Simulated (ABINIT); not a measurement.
# AlAs (F-43m): a self-consistent loop beyond G0W0, cycle by cycle

Wanted: G0W0 and self-consistent gaps of AlAs (F-43m), with the cost of the cycles.

Main program and level: ABINIT 10.8.3; LDA and many-body steps on it, plane waves.

**What was measured.**

- Gap 3.018 eV: lowest direct gap at Gamma; earlier measurement quoted from literature, technique not stated; 300 K; bulk crystal (pure AlAs, literature value used as model input) (quoted in “Simultaneous Measurement of Mid-Infrared Refractive Indices in Thin-Film Heterostructures: Methodology and Results for GaAs/AlGaAs”, 2023, arxiv:2301.08293).

### 1. The structure

The structure is cubic, space group F-43m (No. 216). The conventional cell has a = 5.661 Å, b = 5.661 Å, c = 5.661 Å, α = 90.00°, β = 90.00°, γ = 90.00°. Nearest to Al lie 4 As at 2.45 Å. Nearest to As lie 4 Al at 2.45 Å. Farther neighbours are not listed.

The cell and positions come from the Crystallography Open Database and are kept as given unless a step says otherwise.

### 2. Empty states on the mesh, 4×4×4 mesh, 43 bands

This step: ABINIT 10.8.3; DFT, LDA, plane waves, norm-conserving pseudopotentials.

The sums over transitions need many empty states on a uniform mesh; this step solves for them.

Contents of run.abi:

```
acell 3*1.0 Angstrom
rprim 
  -0.000000000000 2.830400000000 2.830400000000
  2.830400000000 0.000000000000 2.830400000000
  2.830400000000 2.830400000000 0.000000000000
ntypat 2
znucl 13 33
natom 2
typat 1 2
xred 
  0.000000000000 0.000000000000 0.000000000000
  0.250000000000 0.250000000000 0.250000000000
pp_dirpath "pseudos"
pseudos "Al.upf, As.upf"
ecut 34
ngkpt 4 4 4
nshiftk 1
shiftk 0 0 0
kptopt 1
chksymbreak 0
iscf -2
irdden 1
istwfk *1
nband 43
nbdbuf 4
tolwfr 1e-09
nstep 60
prtvol 0
indata_prefix "in"
outdata_prefix "out"
tmpdata_prefix "tmp"
```

On the command line:

```sh
OMP_NUM_THREADS=1 mpirun -n 4 abinit run.abi > log
```

Numbers of over 12 decimals in the logs are rounded to 6 here.

The log of the run:

```text
.Version 10.8.3 of ABINIT. v10.8.2 released Aug 2026.

 Symmetries : space group F-4 3 m (#216); Bravais cF (face-center cubic)
[... echo of the input left out ...]
== DATASET  1 ==================================================================
-   mpi_nproc: 4, omp_nthreads: 1 (-1 if OMP is not activated)

--- !DatasetInfo
iteration_state: {dtset: 1, }
dimensions: {natom: 2, nkpt: 8, mband: 43, nsppol: 1, nspinor: 1, nspden: 1, mpw: 2914, }
cutoff_energies: {ecut:  34.0, pawecutdg:  -1.0, }
[...]
1.07847    1.08481    1.08481    1.08481    1.15177    1.15177    1.15177    1.44122
   1.46708    1.46708    1.46708    1.53602    1.53602    1.61876    1.61876    1.61876
   1.63259    1.63268    1.63986
 prteigrs : prtvol=0 or 1, do not print more k-points.

== END DATASET(S) ==============================================================
================================================================================

 -outvars: echo values of variables after computation  --------
            nband          43
             nkpt           8
          spgroup         216
 [... the other variables as echoed above ...]

 Calculation completed.
```

Wall time 13 s (4 MPI ranks of Intel Xeon Platinum 8375C at 2.90GHz (Ice Lake), shared host); peak memory 0.3 GiB; 52 s of CPU time.

This step gave:

```yaml
gap: 1.351 eV
k_of_the_valence_top: 0, 0, 0
k_of_the_conduction_bottom: 0.5, 0.5, 0
least_direct_gap: 1.835 eV
k_points_computed: 8
lowest_point_of_the_top_converged_band_above_the_valence_top: 35.02 eV
```

On this mesh the gap is 1.351 eV.

The density comes from a self-consistent run that is not shown.

### 3. Screening, 4×4×4 mesh, 39 bands, screening to 106.1 eV

The RPA dielectric matrix is built and inverted for each q.

This step: RPA screening on LDA, plane waves, norm-conserving pseudopotentials.

run.abi, as its differences from that of step 2:

```diff
@@ -20,10 +20,11 @@
 chksymbreak 0
-iscf -2
-irdden 1
 istwfk *1
-nband 43
-nbdbuf 4
-tolwfr 1e-09
-nstep 60
-prtvol 0
+occopt 1
+irdwfk 1
+optdriver 3
+nband 39
+ecuteps 3.9
+inclvkb 2
+awtr 1
+symchi 1
 indata_prefix "in"
```

The log of the run:

```text
.Version 10.8.3 of ABINIT. v10.8.2 released Aug 2026.

 Symmetries : space group F-4 3 m (#216); Bravais cF (face-center cubic)
[... echo of the input left out ...]
== DATASET  1 ==================================================================
-   mpi_nproc: 4, omp_nthreads: 1 (-1 if OMP is not activated)

--- !DatasetInfo
iteration_state: {dtset: 1, }
dimensions: {natom: 2, nkpt: 8, mband: 39, nsppol: 1, nspinor: 1, nspden: 1, mpw: 2914, }
cutoff_energies: {ecut:  34.0, pawecutdg:  -1.0, }
electrons: {nelect:   1.80000000E+01, charge:   0.00000000E+00, occopt:   1.00000000E+00, tsmear:   1.00000000E-02, }

 SCREENING: Calculation of the susceptibility and dielectric matrices

 Based on a program developped by R.W. Godby, V. Olevano, G. Onida, and L. Reining.
 Incorporated in ABINIT by V. Olevano, G.-M. Rignanese, and M. Torrent.
.Using double precision arithmetic ; gwpc =  8

[... cell and pseudopotentials left out ...]
--------------------------------------------------------------------------------

 ==== K-mesh for the wavefunctions ====
 Number of points in the irreducible wedge :     8
[... list of points left out ...]
 Together with 24 symmetry operations and time-reversal symmetry
 yields    64 points in the full Brillouin Zone.

 ==== Q-mesh for the screening function ====
 Number of points in the irreducible wedge :     8
[... list of points left out ...]
 Together with 24 symmetry operations and time-reversal symmetry
 yields    64 points in the full Brillouin Zone.

 setmesh: FFT mesh size selected  =    27x   27x   27
          total number of points  =        19683

 vcoul_init : cutoff-mode = AUXILIARY_FUNCTION
 q-points for optical limit:   1
     1)      0.000010    0.000020    0.000030

- screening: taking advantage of time-reversal symmetry
- Maximum band index for partially occupied states nbvw = 9
- Remaining bands to be divided among processors   nbcw = 30
- Number of bands treated by each node ~7

 Number of electrons calculated from density =   18.0000; Expected =   18.0000
 average of density, n =  0.058817
 r_s =    1.5952
 omega_plasma =   23.3941 [eV]

 calculating chi0 at frequencies [eV] :
  1    0.000000E+00    0.000000E+00
  2    0.000000E+00    2.339413E+01

--------------------------------------------------------------------------------
  q-point number  1        q = ( 0.000000, 0.000000, 0.000000) [r.l.u.]
--------------------------------------------------------------------------------
[... chi0 elements left out ...]
 For q-point:  0.000010 0.000020 0.000030
  dielectric constant =  15.7611
  dielectric constant without local fields =  17.6744

  Average fulfillment of the sum rule on Im[epsilon] for q-point    1 :     37.88  [%]
[... wings left out ...]
  q-point number  2        q = ( 0.250000, 0.000000, 0.000000) [r.l.u.]
--------------------------------------------------------------------------------
[... chi0 elements left out ...]
  Average fulfillment of the sum rule on Im[epsilon] for q-point    2 :     48.60  [%]

 [... 6 further q-points ...]
```

It took 7.3 s on 4 MPI ranks; peak memory 0.51 GiB.

Numbers from this step:

```yaml
eps_infinity_with_local_fields_on_this_mesh_along_the_program_s_q_direction: 15.76
the_same_without_local_fields: 17.67
plasma_frequency: 23.39 eV
plane_waves_in_the_screening_matrix: 113
```

Local fields lower ε∞ by 11 %. On a Γ-centred mesh this coarse the value itself is usually too large, while a short band sum pulls it down.

### 4. G0W0

The self-energy is evaluated for the states that the input lists, and the levels follow from it, in one-shot runs by the linearised quasiparticle equation.

This step: G0W0 on LDA, plane waves, norm-conserving pseudopotentials.

run.abi, as its differences from that of step 3:

```diff
@@ -23,8 +23,17 @@
 irdwfk 1
-optdriver 3
+optdriver 4
 nband 39
+gwcalctyp 0
+ecutsigx 34
+symsigma 1
+nkptgw 2
+kptgw 
+  0.0000000000 0.0000000000 0.0000000000
+  0.5000000000 0.5000000000 0.0000000000
+bdgw 
+  7 13
+  8 11
 ecuteps 3.9
-inclvkb 2
-awtr 1
-symchi 1
+irdscr 1
+ppmodel 1
 indata_prefix "in"
```

The log of the run:

```text
.Version 10.8.3 of ABINIT. v10.8.2 released Aug 2026.

 Symmetries : space group F-4 3 m (#216); Bravais cF (face-center cubic)
[... echo of the input left out ...]
== DATASET  1 ==================================================================
-   mpi_nproc: 4, omp_nthreads: 1 (-1 if OMP is not activated)

--- !DatasetInfo
iteration_state: {dtset: 1, }
dimensions: {natom: 2, nkpt: 8, mband: 39, nsppol: 1, nspinor: 1, nspden: 1, mpw: 2914, }
cutoff_energies: {ecut:  34.0, pawecutdg:  -1.0, }
electrons: {nelect:   1.80000000E+01, charge:   0.00000000E+00, occopt:   1.00000000E+00, tsmear:   1.00000000E-02, }

 SIGMA: Calculation of the GW corrections

 Based on a program developped by R.W. Godby, V. Olevano, G. Onida, and L. Reining.
 Incorporated in ABINIT by V. Olevano, G.-M. Rignanese, and M. Torrent.
.Using double precision arithmetic ; gwpc =  8

[... cell and pseudopotentials left out ...]
--------------------------------------------------------------------------------

 ==== K-mesh for the wavefunctions ====
 Number of points in the irreducible wedge :     8
[... list of points left out ...]
 Together with 24 symmetry operations and time-reversal symmetry
 yields    64 points in the full Brillouin Zone.

 ==== Q-mesh for screening function ====
 Number of points in the irreducible wedge :     8
[... list of points left out ...]
 Together with 24 symmetry operations and time-reversal symmetry
 yields    64 points in the full Brillouin Zone.

 vcoul_init : cutoff-mode = AUXILIARY_FUNCTION
 q-points for optical limit:   1
     1)      0.000010    0.000020    0.000030
 setmesh: FFT mesh size selected  =    40x   40x   40
          total number of points  =        64000

 Number of electrons calculated from density =   18.0000; Expected =   18.0000
 average of density, n =  0.058817
 r_s =    1.5952
 omega_plasma =   23.3941 [eV]

 === KS Band Gaps ===
  >>>> For spin  1
   Minimum direct gap =   1.8347 [eV], located at k-point      :   0.0000  0.0000  0.0000
   Fundamental gap    =   1.3509 [eV], Top of valence bands at :   0.0000  0.0000  0.0000
                                       Bottom of conduction at :   0.5000  0.5000  0.0000
 SIGMA fundamental parameters:
 PLASMON POLE MODEL  1
 number of plane-waves for SigmaX                 2891
 number of plane-waves for SigmaC and W            113
 number of plane-waves for wavefunctions          2891
 number of bands                                    39
 number of independent spin polarizations            1
 number of spinorial components                      1
 number of k-points in IBZ                           8
 number of q-points in IBZ                           8
 number of symmetry operations                      24
 number of k-points in BZ                           64
 number of q-points in BZ                           64
 number of frequencies for dSigma/dE                 9
 frequency step for dSigma/dE [eV]                0.25
 number of omega for Sigma on real axis              0
 max omega for Sigma on real axis  [eV]           0.00
 zcut for avoiding poles [eV]                     0.10

 EPSILON^-1 parameters (SCR file):
 dimension of the eps^-1 matrix on file            113
 dimension of the eps^-1 matrix used               113
 number of plane-waves for wavefunctions          2891
 number of bands                                    39
 number of q-points in IBZ                           8
 number of frequencies                               2
 number of real frequencies                          1
 number of imag frequencies                          1

 matrix elements of self-energy operator (all in [eV])

 Perturbative Calculation

--- !SelfEnergy_ee
iteration_state: {dtset: 1, }
kpoint     : [   0.000,    0.000,    0.000, ]
spin       : 1
KS_gap     :    1.835
QP_gap     :    2.879
Delta_QP_KS:    1.044
data: !SigmaeeData |
     Band     E0 <VxcDFT>   SigX SigC(E0)      Z dSigC/dE  Sig(E)    E-E0       E
        7   3.709 -12.770 -15.317   1.958   0.785  -0.274 -13.232  -0.462   3.247
        8   3.709 -12.770 -15.317   1.958   0.785  -0.274 -13.232  -0.462   3.247
        9   3.709 -12.770 -15.317   1.958   0.785  -0.274 -13.232  -0.462   3.247
       10   5.544 -11.842  -7.656  -3.451   0.792  -0.262 -11.260   0.583   6.126
       11   7.973  -9.499  -4.835  -3.985   0.785  -0.273  -8.966   0.533   8.506
       12   7.973  -9.499  -4.835  -3.985   0.785  -0.273  -8.966   0.533   8.506
       13   7.973  -9.499  -4.835  -3.985   0.785  -0.273  -8.966   0.533   8.506

--- !SelfEnergy_ee
iteration_state: {dtset: 1, }
kpoint     : [   0.500,    0.500,    0.000, ]
spin       : 1
KS_gap     :    3.523
QP_gap     :    4.497
Delta_QP_KS:    0.974
data: !SigmaeeData |
     Band     E0 <VxcDFT>   SigX SigC(E0)      Z dSigC/dE  Sig(E)    E-E0       E
        8   1.536 -11.442 -14.619   2.417   0.770  -0.298 -12.028  -0.586   0.950
        9   1.536 -11.442 -14.619   2.417   0.770  -0.298 -12.028  -0.586   0.950
       10   5.060  -8.534  -4.576  -3.474   0.801  -0.248  -8.146   0.388   5.447
       11   5.922  -9.156  -5.076  -3.454   0.798  -0.252  -8.656   0.500   6.422

== END DATASET(S) ==============================================================
================================================================================

 -outvars: echo values of variables after computation  --------
           etotal      0.0000000000E+00
            nband          39
             nkpt           8
          spgroup         216
 [... the other variables as echoed above ...]

 Calculation completed.
```

Run time: 4.1 s. Hardware: 4 MPI ranks; peak memory 0.53 GiB; 16 s of CPU time.

This step gave:

```yaml
g0w0_gap_on_the_points_computed: 2.2 eV
starting_gap_on_the_mesh: 1.351 eV
k_of_the_valence_top: 0, 0, 0
k_of_the_conduction_bottom: 0.5, 0.5, 0
z_at_the_valence_top: 0.785
z_at_the_conduction_bottom: 0.801
least_direct_g0w0_gap_on_the_computed_points: 2.879 eV
```

The gap on the mesh goes from 1.35 eV to 2.20 eV, a correction of +0.85 eV.

### 5. evGW0, cycle 1

This step: evGW0 on LDA, plane waves, norm-conserving pseudopotentials.

run.abi, as its differences from that of step 4:

```diff
@@ -25,12 +25,24 @@
 nband 39
-gwcalctyp 0
+gwcalctyp 10
 ecutsigx 34
 symsigma 1
-nkptgw 2
+nkptgw 8
 kptgw 
   0.0000000000 0.0000000000 0.0000000000
+  0.2500000000 0.0000000000 0.0000000000
+  0.5000000000 0.0000000000 0.0000000000
+  0.2500000000 0.2500000000 0.0000000000
+  0.5000000000 0.2500000000 0.0000000000
+  -0.2500000000 0.2500000000 0.0000000000
   0.5000000000 0.5000000000 0.0000000000
+  -0.2500000000 0.5000000000 0.2500000000
 bdgw 
-  7 13
-  8 11
+  1 13
+  1 13
+  1 13
+  1 13
+  1 13
+  1 13
+  1 13
+  1 13
 ecuteps 3.9
```

The log of the run:

```text
.Version 10.8.3 of ABINIT. v10.8.2 released Aug 2026.

 Symmetries : space group F-4 3 m (#216); Bravais cF (face-center cubic)
[... echo of the input left out ...]
== DATASET  1 ==================================================================
-   mpi_nproc: 4, omp_nthreads: 1 (-1 if OMP is not activated)

--- !DatasetInfo
iteration_state: {dtset: 1, }
dimensions: {natom: 2, nkpt: 8, mband: 39, nsppol: 1, nspinor: 1, nspden: 1, mpw: 2914, }
cutoff_energies: {ecut:  34.0, pawecutdg:  -1.0, }
electrons: {nelect:   1.80000000E+01, charge:   0.00000000E+00, occopt:   1.00000000E+00, tsmear:   1.00000000E-02, }

 SIGMA: Calculation of the GW corrections

 Based on a program developped by R.W. Godby, V. Olevano, G. Onida, and L. Reining.
 Incorporated in ABINIT by V. Olevano, G.-M. Rignanese, and M. Torrent.
.Using double precision arithmetic ; gwpc =  8

[... cell and pseudopotentials left out ...]
--------------------------------------------------------------------------------

 ==== K-mesh for the wavefunctions ====
 Number of points in the irreducible wedge :     8
[... list of points left out ...]
 Together with 24 symmetry operations and time-reversal symmetry
 yields    64 points in the full Brillouin Zone.

 ==== Q-mesh for screening function ====
 Number of points in the irreducible wedge :     8
[... list of points left out ...]
 Together with 24 symmetry operations and time-reversal symmetry
 yields    64 points in the full Brillouin Zone.

 vcoul_init : cutoff-mode = AUXILIARY_FUNCTION
 q-points for optical limit:   1
     1)      0.000010    0.000020    0.000030
 setmesh: FFT mesh size selected  =    40x   40x   40
          total number of points  =        64000

 Number of electrons calculated from density =   18.0000; Expected =   18.0000
[...]
QP_gap     :    4.497
Delta_QP_KS:    0.974
data: !SigmaeeData |
     Band     E_DFT   <VxcDFT>   E(N-1)  <Hhartree>   SigX  SigC[E(N-1)]    Z     dSigC/dE  Sig[E(N)]  DeltaE  E(N)_pert E(N)_diago
[...]
--- !SelfEnergy_ee
iteration_state: {dtset: 1, }
kpoint     : [  -0.250,    0.500,    0.250, ]
spin       : 1
KS_gap     :    7.098
QP_gap     :    8.049
Delta_QP_KS:    0.951
data: !SigmaeeData |
     Band     E_DFT   <VxcDFT>   E(N-1)  <Hhartree>   SigX  SigC[E(N-1)]    Z     dSigC/dE  Sig[E(N)]  DeltaE  E(N)_pert E(N)_diago
[...]
12     9.329    -9.600     9.329    18.930    -4.407    -4.530     0.775    -0.290    -9.086     0.515     9.844    10.026
       13     9.706    -9.156     9.706    18.862    -4.226    -4.161     0.787    -0.271    -8.551     0.606    10.312    10.476

 New Fermi energy :        1.592011E-01 Ha ,    4.332083E+00 eV
 New Exchange energy :    -9.100706E+00 Ha ,   -2.476428E+02 eV

 === QP Band Gaps ===
  >>>> For spin  1
   Minimum direct gap =   3.1583 [eV], located at k-point      :   0.0000  0.0000  0.0000
   Fundamental gap    =   2.4230 [eV], Top of valence bands at :   0.0000  0.0000  0.0000
                                       Bottom of conduction at :   0.5000  0.5000  0.0000

 writing QP data on file : out_QPS

 Convergence of QP corrections
 >>>>> For spin  1 <<<<<
.  kptgw no:  1; Maximum DeltaE = (   1.887   0.028) for band index:  4
.  kptgw no:  2; Maximum DeltaE = (   1.809   0.098) for band index:  4
.  kptgw no:  3; Maximum DeltaE = (   1.882   0.036) for band index:  5
[...]
.  kptgw no:  7; Maximum DeltaE = (   1.865   0.053) for band index:  5
.  kptgw no:  8; Maximum DeltaE = (   1.863   0.071) for band index:  5

== END DATASET(S) ==============================================================
================================================================================

 -outvars: echo values of variables after computation  --------
           etotal      0.0000000000E+00
            nband          39
             nkpt           8
          spgroup         216
 [... the other variables as echoed above ...]

 Calculation completed.
```

It took 25 s on 4 MPI ranks; peak memory 0.9 GiB; 1.7 min of CPU time.

This step gave:

- quasiparticle gap on the mesh: 2.423 eV
- gap of the density functional on the mesh: 1.351 eV
- k of the valence top: 0, 0, 0
- k of the conduction bottom: 0.5, 0.5, 0
- Z at the valence top: 0.785
- Z at the conduction bottom: 0.801
- least direct quasiparticle gap on the computed points: 3.158 eV

Against G0W0 in ABINIT (4×4×4 mesh, 39 bands, screening to 106.1 eV, Godby-Needs plasmon pole), the gap moves by +0.223 eV. This first cycle still uses the starting levels; it takes the full correction, at all points of the mesh, and its linearised value is 2.200 eV.

### 6. evGW0, cycle 2

The corrected levels of the last cycle go back in.

run.abi, as its differences from that of step 5:

```diff
@@ -50,2 +50,3 @@
 ppmodel 1
+irdqps 1
 indata_prefix "in"
```

The log of the run:

```text
.Version 10.8.3 of ABINIT. v10.8.2 released Aug 2026.

 Symmetries : space group F-4 3 m (#216); Bravais cF (face-center cubic)
[... echo of the input left out ...]
== DATASET  1 ==================================================================
-   mpi_nproc: 4, omp_nthreads: 1 (-1 if OMP is not activated)

--- !DatasetInfo
iteration_state: {dtset: 1, }
dimensions: {natom: 2, nkpt: 8, mband: 39, nsppol: 1, nspinor: 1, nspden: 1, mpw: 2914, }
cutoff_energies: {ecut:  34.0, pawecutdg:  -1.0, }
[...]
.  kptgw no:  3; Maximum DeltaE = (  -0.000   0.145) for band index:  2
[...]
.  kptgw no:  7; Maximum DeltaE = (   0.054   0.102) for band index:  1
.  kptgw no:  8; Maximum DeltaE = (   0.002   0.172) for band index:  2

== END DATASET(S) ==============================================================
================================================================================

 -outvars: echo values of variables after computation  --------
           etotal      0.0000000000E+00
            nband          39
             nkpt           8
          spgroup         216
 [... the other variables as echoed above ...]

 Calculation completed.
```

The job ended after 27 s (4 MPI ranks; peak memory 0.9 GiB; 1.8 min of CPU time).

This step gave:

| Quantity | Value |
| --- | --- |
| quasiparticle gap on the mesh | 2.314 eV |
| gap of the density functional on the mesh | 1.351 eV |
| k of the valence top | 0, 0, 0 |
| k of the conduction bottom | 0.5, 0.5, 0 |
| least direct quasiparticle gap on the computed points | 3 eV |

Against the cycle before, the gap moves by −0.109 eV.

[end of part 1 of 2]

[Paths, hosts, dates, memory and timing lines, banners, echoed tables and standing remarks are left out of the program output.]

[Logs are printed without paths, hosts, clocks, repeated set-up lines and the standing remarks that a program may print on its own settings, such as how far it seeks lower states.]

[Runs of the session that timed out or met a known fault of the program may be left out.]

[Hosts, paths, dates, database ids (printed as entryN), source tags and the programs' standing remarks are cut or masked in the printed files.]

[G0W0 gaps are taken among the corrected bands and points alone; a level outside them can change the order at an edge.]

[Where the unnamed code stands beside ABINIT at settings called matched, ABINIT's density can come from a denser mesh and the files from another edition; pairs whose starting gaps differed by over 0.03 eV were left out, so agreement reads better than it is.]
